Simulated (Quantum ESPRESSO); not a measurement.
# Bands by layer and vacuum level of bilayer T-TiS2, part 2 of 7

Aim: the bands that angle-resolved photoemission would see on bilayer T-TiS2, and the vacuum level.

Quantum ESPRESSO 7.5; DFT, PBEsol, plane waves, ultrasoft GBRV pseudopotentials, scalar-relativistic.

So far. Step 2 (The crystal that the slab is cut from: self-consistent …): The run ends at a pressure of -3.58 GPa, with forces up to 0.29 eV/Å.

The database entry behind the starting cell is an old determination (1949), so it need not match the best structure at ambient conditions.

### 3. The crystal that the slab is cut from: levels for the DOS

The levels for the density of states are solved on the fixed potential, without another SCF cycle.

nscf.in

```
&control
  calculation = 'nscf'
  prefix = 'pes'
  outdir = './tmp'
  pseudo_dir = './pp'
  verbosity = 'high'
/
&system
  ibrav = 0
  nat = 3
  ntyp = 2
  ecutwfc = 40.0
  ecutrho = 200.0
  occupations = 'smearing'
  nbnd = 24
  smearing = 'fd'
  degauss = 0.00147
/
&electrons
  conv_thr = 1.8e-08
  mixing_beta = 0.5
  electron_maxstep = 120
  diago_full_acc = .true.
/
ATOMIC_SPECIES
Ti 47.8670 ti_pbesol_v1.4.uspp.F.UPF
S 32.0600 s_pbesol_v1.4.uspp.F.UPF
CELL_PARAMETERS angstrom
 3.412000000 0.000000000 0.000000000
 -1.706000000 2.954878678 0.000000000
 0.000000000 0.000000000 5.695000000
ATOMIC_POSITIONS crystal
Ti 0.000000000 0.000000000 0.000000000
S 0.666666667 0.333333333 0.750000000
S 0.333333333 0.666666667 0.250000000
K_POINTS automatic
12 12 6 0 0 0
```

Launch:

```
> OMP_NUM_THREADS=1 mpirun -n 4 pw.x -nk 4 -in nscf.in > nscf.out
```

The log of the run:

```text
[banner, memory and clock lines left out]
Program PWSCF v.7.5 starts

          URL

     Atomic positions and unit cell read from directory:
     ./tmp/pes.save/

     Message from routine setup:
     using ibrav=0 with symmetry is DISCOURAGED, use correct ibrav instead

     G-vector sticks info

     bravais-lattice index     =            0
     lattice parameter (alat)  =       6.4477  a.u.
     unit-cell volume          =     387.4708 (a.u.)^3
     number of atoms/cell      =            3
     number of atomic types    =            2
     number of electrons       =        24.00
     number of Kohn-Sham states=           24
     kinetic-energy cutoff     =      40.0000  Ry
     charge density cutoff     =     200.0000  Ry
     Exchange-correlation= SLA  PW   PSX  PSC
                           (   1   4  10   8   0   0   0)

     celldm(1)=   6.447746  celldm(2)=   0.000000  celldm(3)=   0.000000
     celldm(4)=   0.000000  celldm(5)=   0.000000  celldm(6)=   0.000000

     crystal axes: (cart. coord. in units of alat)
               a(1) = (   1.000000   0.000000   0.000000 )
               a(2) = (  -0.500000   0.866025   0.000000 )
               a(3) = (   0.000000   0.000000   1.669109 )

     reciprocal axes: (cart. coord. in units 2 pi/alat)
               b(1) = (  1.000000  0.577350 -0.000000 )
               b(2) = (  0.000000  1.154701  0.000000 )
               b(3) = (  0.000000 -0.000000  0.599122 )

     PseudoPot. # 1 for Ti read from file:
     ./pp/ti_pbesol_v1.4.uspp.F.UPF
     Pseudo is Ultrasoft + core correction, Zval = 12.0
     Generated by new atomic code, or converted to UPF format
     Using radial grid of  851 points,  6 beta functions with:
                l(1) =   0
                l(2) =   0
                l(3) =   1
                l(4) =   1
                l(5) =   2
                l(6) =   2
     Q(r) pseudized with  6 coefficients,  rinner =    1.000   1.000   1.000
                                                       1.000   1.000

     PseudoPot. # 2 for S  read from file:
     ./pp/s_pbesol_v1.4.uspp.F.UPF
     Pseudo is Ultrasoft + core correction, Zval =  6.0
     Generated by new atomic code, or converted to UPF format
     Using radial grid of  907 points,  6 beta functions with:
                l(1) =   0
                l(2) =   0
                l(3) =   1
                l(4) =   1
                l(5) =   2
                l(6) =   2
     Q(r) pseudized with  8 coefficients,  rinner =    1.300   1.300   1.300
                                                       1.300   1.300

     atomic species   valence    mass     pseudopotential
     Ti               12.00    47.86700     Ti( 1.00)
     S                 6.00    32.06000     S ( 1.00)

     12 Sym. Ops., with inversion, found

                                    s                        frac. trans.

      isym =  1     identity

 cryst.   s( 1) = (     1          0          0      )
                  (     0          1          0      )
                  (     0          0          1      )

 cart.    s( 1) = (  1.0000000  0.0000000  0.0000000 )
                  (  0.0000000  1.0000000  0.0000000 )
                  (  0.0000000  0.0000000  1.0000000 )

      isym =  2     180 deg rotation - cart. axis [1,0,0]

 cryst.   s( 2) = (     1          0          0      )
                  (    -1         -1          0      )
                  (     0          0         -1      )

 cart.    s( 2) = (  1.0000000  0.0000000  0.0000000 )
                  (  0.0000000 -1.0000000  0.0000000 )
                  (  0.0000000  0.0000000 -1.0000000 )

      isym =  3     120 deg rotation - cryst. axis [0,0,1]

 cryst.   s( 3) = (     0          1          0      )
                  (    -1         -1          0      )
                  (     0          0          1      )

 cart.    s( 3) = ( -0.5000000 -0.8660254  0.0000000 )
                  (  0.8660254 -0.5000000  0.0000000 )
                  (  0.0000000  0.0000000  1.0000000 )

      isym =  4     120 deg rotation - cryst. axis [0,0,-1]

 cryst.   s( 4) = (    -1         -1          0      )
                  (     1          0          0      )
                  (     0          0          1      )

 cart.    s( 4) = ( -0.5000000  0.8660254  0.0000000 )
                  ( -0.8660254 -0.5000000  0.0000000 )
                  (  0.0000000  0.0000000  1.0000000 )

      isym =  5     180 deg rotation - cryst. axis [0,1,0]

 cryst.   s( 5) = (    -1         -1          0      )
[...]
cart.    s( 5) = ( -0.5000000 -0.8660254  0.0000000 )
[...]
isym =  6     180 deg rotation - cryst. axis [1,1,0]

 cryst.   s( 6) = (     0          1          0      )
[...]
cart.    s( 6) = ( -0.5000000  0.8660254  0.0000000 )
[...]
isym =  7     inversion

 cryst.   s( 7) = (    -1          0          0      )
[...]
cart.    s( 7) = ( -1.0000000  0.0000000  0.0000000 )
[...]
isym =  8     inv. 180 deg rotation - cart. axis [1,0,0]

 cryst.   s( 8) = (    -1          0          0      )
[...]
cart.    s( 8) = ( -1.0000000  0.0000000  0.0000000 )
[...]
isym =  9     inv. 120 deg rotation - cryst. axis [0,0,1]

 cryst.   s( 9) = (     0         -1          0      )
[...]
cart.    s( 9) = (  0.5000000  0.8660254  0.0000000 )
[...]
isym = 10     inv. 120 deg rotation - cryst. axis [0,0,-1]

 cryst.   s(10) = (     1          1          0      )
[...]
cart.    s(10) = (  0.5000000 -0.8660254  0.0000000 )
[...]
isym = 11     inv. 180 deg rotation - cryst. axis [0,1,0]

 cryst.   s(11) = (     1          1          0      )
                  (     0         -1          0      )
                  (     0          0          1      )

 cart.    s(11) = (  0.5000000  0.8660254  0.0000000 )
                  (  0.8660254 -0.5000000  0.0000000 )
                  (  0.0000000  0.0000000  1.0000000 )

      isym = 12     inv. 180 deg rotation - cryst. axis [1,1,0]

 cryst.   s(12) = (     0         -1          0      )
                  (    -1          0          0      )
                  (     0          0          1      )

 cart.    s(12) = (  0.5000000 -0.8660254  0.0000000 )
                  ( -0.8660254 -0.5000000  0.0000000 )
                  (  0.0000000  0.0000000  1.0000000 )

   Cartesian axes

     site n.     atom                  positions (alat units)
         1        Ti     tau(   1) = (   0.0000000   0.0000000   0.0000000  )
[...]
occupation numbers
     1.0000   1.0000   1.0000   1.0000   1.0000   1.0000   1.0000   1.0000
     1.0000   1.0000   0.0690   0.0690   0.0000   0.0000   0.0000   0.0000
     0.0000   0.0000   0.0000   0.0000   0.0000   0.0000   0.0000   0.0000

          k = 0.0000 0.0000 0.1997 (  1648 PWs)   bands (ev):

   -49.6570 -25.9922 -25.9460 -25.9460  -5.7713  -4.7279   3.3040   4.9999
     4.9999   5.9825   7.6856   7.6856   8.1896   8.1896   9.1397  11.4270
    11.4270  13.9865  15.5147  17.2070  17.2070  18.0305  19.2483  19.2483

     occupation numbers
     1.0000   1.0000   1.0000   1.0000   1.0000   1.0000   1.0000   1.0000
[...]
k = 0.0000 0.0000-0.2996 (  1678 PWs)   bands (ev):

[...]
occupation numbers
[...]
k = 0.0000 0.0962 0.0000 (  1681 PWs)   bands (ev):

[...]
occupation numbers
[...]
k = 0.0000 0.0962 0.0999 (  1667 PWs)   bands (ev):

[...]
occupation numbers
[...]
k = 0.0000 0.0962 0.1997 (  1663 PWs)   bands (ev):

[...]
occupation numbers
[...]
k = 0.0000 0.0962-0.2996 (  1660 PWs)   bands (ev):

[...]
occupation numbers
[...]
k = 0.0000 0.1925 0.0000 (  1669 PWs)   bands (ev):

[...]
occupation numbers
[...]
k = 0.0000 0.1925 0.0999 (  1664 PWs)   bands (ev):

[...]
occupation numbers
[...]
k = 0.0000 0.1925 0.1997 (  1665 PWs)   bands (ev):

[...]
occupation numbers
[...]
k = 0.0000 0.1925-0.2996 (  1664 PWs)   bands (ev):

[...]
occupation numbers
[...]
k = 0.0000 0.2887 0.0000 (  1661 PWs)   bands (ev):

[...]
occupation numbers
[...]
k = 0.0000 0.2887 0.0999 (  1670 PWs)   bands (ev):

[...]
occupation numbers
[...]
k = 0.0000 0.2887 0.1997 (  1670 PWs)   bands (ev):

[...]
occupation numbers
[...]
k = 0.0000 0.2887-0.2996 (  1656 PWs)   bands (ev):

[...]
occupation numbers
[...]
k = 0.0000 0.3849 0.0000 (  1653 PWs)   bands (ev):

[...]
k = 0.0000 0.3849 0.0999 (  1658 PWs)   bands (ev):

[...]
k = 0.0000 0.3849 0.1997 (  1658 PWs)   bands (ev):

[...]
k = 0.0000 0.3849-0.2996 (  1664 PWs)   bands (ev):

[...]
k = 0.0000 0.4811 0.0000 (  1640 PWs)   bands (ev):

[...]
k = 0.0000 0.4811-0.2996 (  1660 PWs)   bands (ev):

[...]
k = 0.0000-0.5774 0.0000 (  1638 PWs)   bands (ev):

[...]
k = 0.0000-0.5774 0.0999 (  1632 PWs)   bands (ev):

[...]
k = 0.0000-0.5774 0.1997 (  1652 PWs)   bands (ev):

[...]
k = 0.0000-0.5774-0.2996 (  1652 PWs)   bands (ev):

[...]
k = 0.0833 0.1443-0.2996 (  1664 PWs)   bands (ev):

[...]
k = 0.0833 0.2406-0.2996 (  1666 PWs)   bands (ev):

[...]
k = 0.0833 0.3368-0.2996 (  1664 PWs)   bands (ev):

[...]
k = 0.0833 0.4330-0.2996 (  1660 PWs)   bands (ev):

[...]
k = 0.0833 0.5292-0.2996 (  1652 PWs)   bands (ev):

[...]
k = 0.1667 0.2887-0.2996 (  1654 PWs)   bands (ev):

[...]
k = 0.1667 0.3849-0.2996 (  1658 PWs)   bands (ev):

[...]
k = 0.1667 0.4811-0.2996 (  1652 PWs)   bands (ev):

[...]
k = 0.1667 0.5774-0.2996 (  1642 PWs)   bands (ev):

[...]
k = 0.2500 0.4330 0.0999 (  1638 PWs)   bands (ev):

[...]
k = 0.2500 0.4330 0.1997 (  1645 PWs)   bands (ev):

[...]
k = 0.2500 0.4330-0.2996 (  1642 PWs)   bands (ev):

[...]
k = 0.2500 0.5292 0.0000 (  1651 PWs)   bands (ev):

[...]
k = 0.2500 0.5292 0.0999 (  1645 PWs)   bands (ev):

[...]
k = 0.2500 0.5292 0.1997 (  1654 PWs)   bands (ev):

[...]
k = 0.3333 0.5774 0.0000 (  1668 PWs)   bands (ev):

[...]
k = 0.3333 0.5774 0.0999 (  1653 PWs)   bands (ev):

[...]
k = 0.3333 0.5774 0.1997 (  1650 PWs)   bands (ev):

[...]
k = 0.0000 0.1925-0.0999 (  1664 PWs)   bands (ev):

[...]
k = 0.0000 0.1925-0.1997 (  1665 PWs)   bands (ev):

[...]
k = 0.0000 0.2887-0.0999 (  1670 PWs)   bands (ev):

[...]
k = 0.0000 0.2887-0.1997 (  1670 PWs)   bands (ev):

[...]
k = 0.0000 0.3849-0.0999 (  1658 PWs)   bands (ev):

[...]
k = 0.0000 0.3849-0.1997 (  1658 PWs)   bands (ev):

[...]
k = 0.0000 0.4811-0.0999 (  1649 PWs)   bands (ev):

[...]
k = 0.0000 0.4811-0.1997 (  1651 PWs)   bands (ev):

[...]
k =-0.0833 0.2406-0.0999 (  1667 PWs)   bands (ev):

[...]
k =-0.0833 0.2406-0.1997 (  1660 PWs)   bands (ev):

[...]
k =-0.0833 0.3368-0.0999 (  1661 PWs)   bands (ev):

[...]
k =-0.0833 0.3368-0.1997 (  1666 PWs)   bands (ev):

[...]
k =-0.0833 0.4330-0.0999 (  1645 PWs)   bands (ev):

[...]
k =-0.0833 0.4330-0.1997 (  1652 PWs)   bands (ev):

[...]
k =-0.0833 0.5292-0.0999 (  1644 PWs)   bands (ev):

[...]
occupation numbers
[...]
k =-0.0833 0.5292-0.1997 (  1651 PWs)   bands (ev):

[...]
occupation numbers
[...]
k =-0.1667 0.3849-0.0999 (  1655 PWs)   bands (ev):

[...]
occupation numbers
[...]
k =-0.1667 0.3849-0.1997 (  1654 PWs)   bands (ev):

[...]
occupation numbers
[...]
k =-0.1667 0.4811-0.0999 (  1651 PWs)   bands (ev):

[...]
occupation numbers
[...]
k =-0.1667 0.4811-0.1997 (  1646 PWs)   bands (ev):

[...]
occupation numbers
[...]
k =-0.2500 0.5292-0.0999 (  1645 PWs)   bands (ev):

[...]
occupation numbers
[...]
1.0000   1.0000   1.0000   1.0000   0.0000   0.0000   0.0000   0.0000
     0.0000   0.0000   0.0000   0.0000   0.0000   0.0000   0.0000   0.0000

          k =-0.2500 0.5292-0.1997 (  1654 PWs)   bands (ev):

   -49.6436 -26.0531 -26.0150 -25.9636  -4.1755  -4.1204   3.0685   3.3833
     4.2123   4.8605   5.4610   5.5639   8.7634   9.1677   9.3934  10.8799
    11.5792  14.8306  15.8939  16.2751  17.1569  17.9577  18.9654  19.8450

     occupation numbers
     1.0000   1.0000   1.0000   1.0000   1.0000   1.0000   1.0000   1.0000
     1.0000   1.0000   1.0000   1.0000   0.0000   0.0000   0.0000   0.0000
     0.0000   0.0000   0.0000   0.0000   0.0000   0.0000   0.0000   0.0000

     the Fermi energy is     7.7226 ev
     (compare with:     7.7224 eV, computed in scf)

     XML data file, pseudopotentials, collected wavefunctions

                                        0.00s GPU  (    1485 calls)
```

Elapsed: 9.8 s, on 4 MPI ranks of Intel Xeon Platinum 8488C (Sapphire Rapids), shared host.

This step gave:

| Property | Result |
| --- | --- |
| Fermi energy | 7.723 eV |

(Continued in part 3 of 7.)

[Logs are printed without paths, hosts, clocks, repeated set-up lines and the standing remarks that a program may print on its own settings, such as how far it seeks lower states.]

[Hosts, paths, dates, database ids (printed as entryN), source tags and the programs' standing remarks are cut or masked in the printed files.]

[Maps of the electrostatic potential energy from the unnamed code leave out the sawtooth potential of an applied field or a dipole correction, so their vacuum need not be flat; work functions include it.]
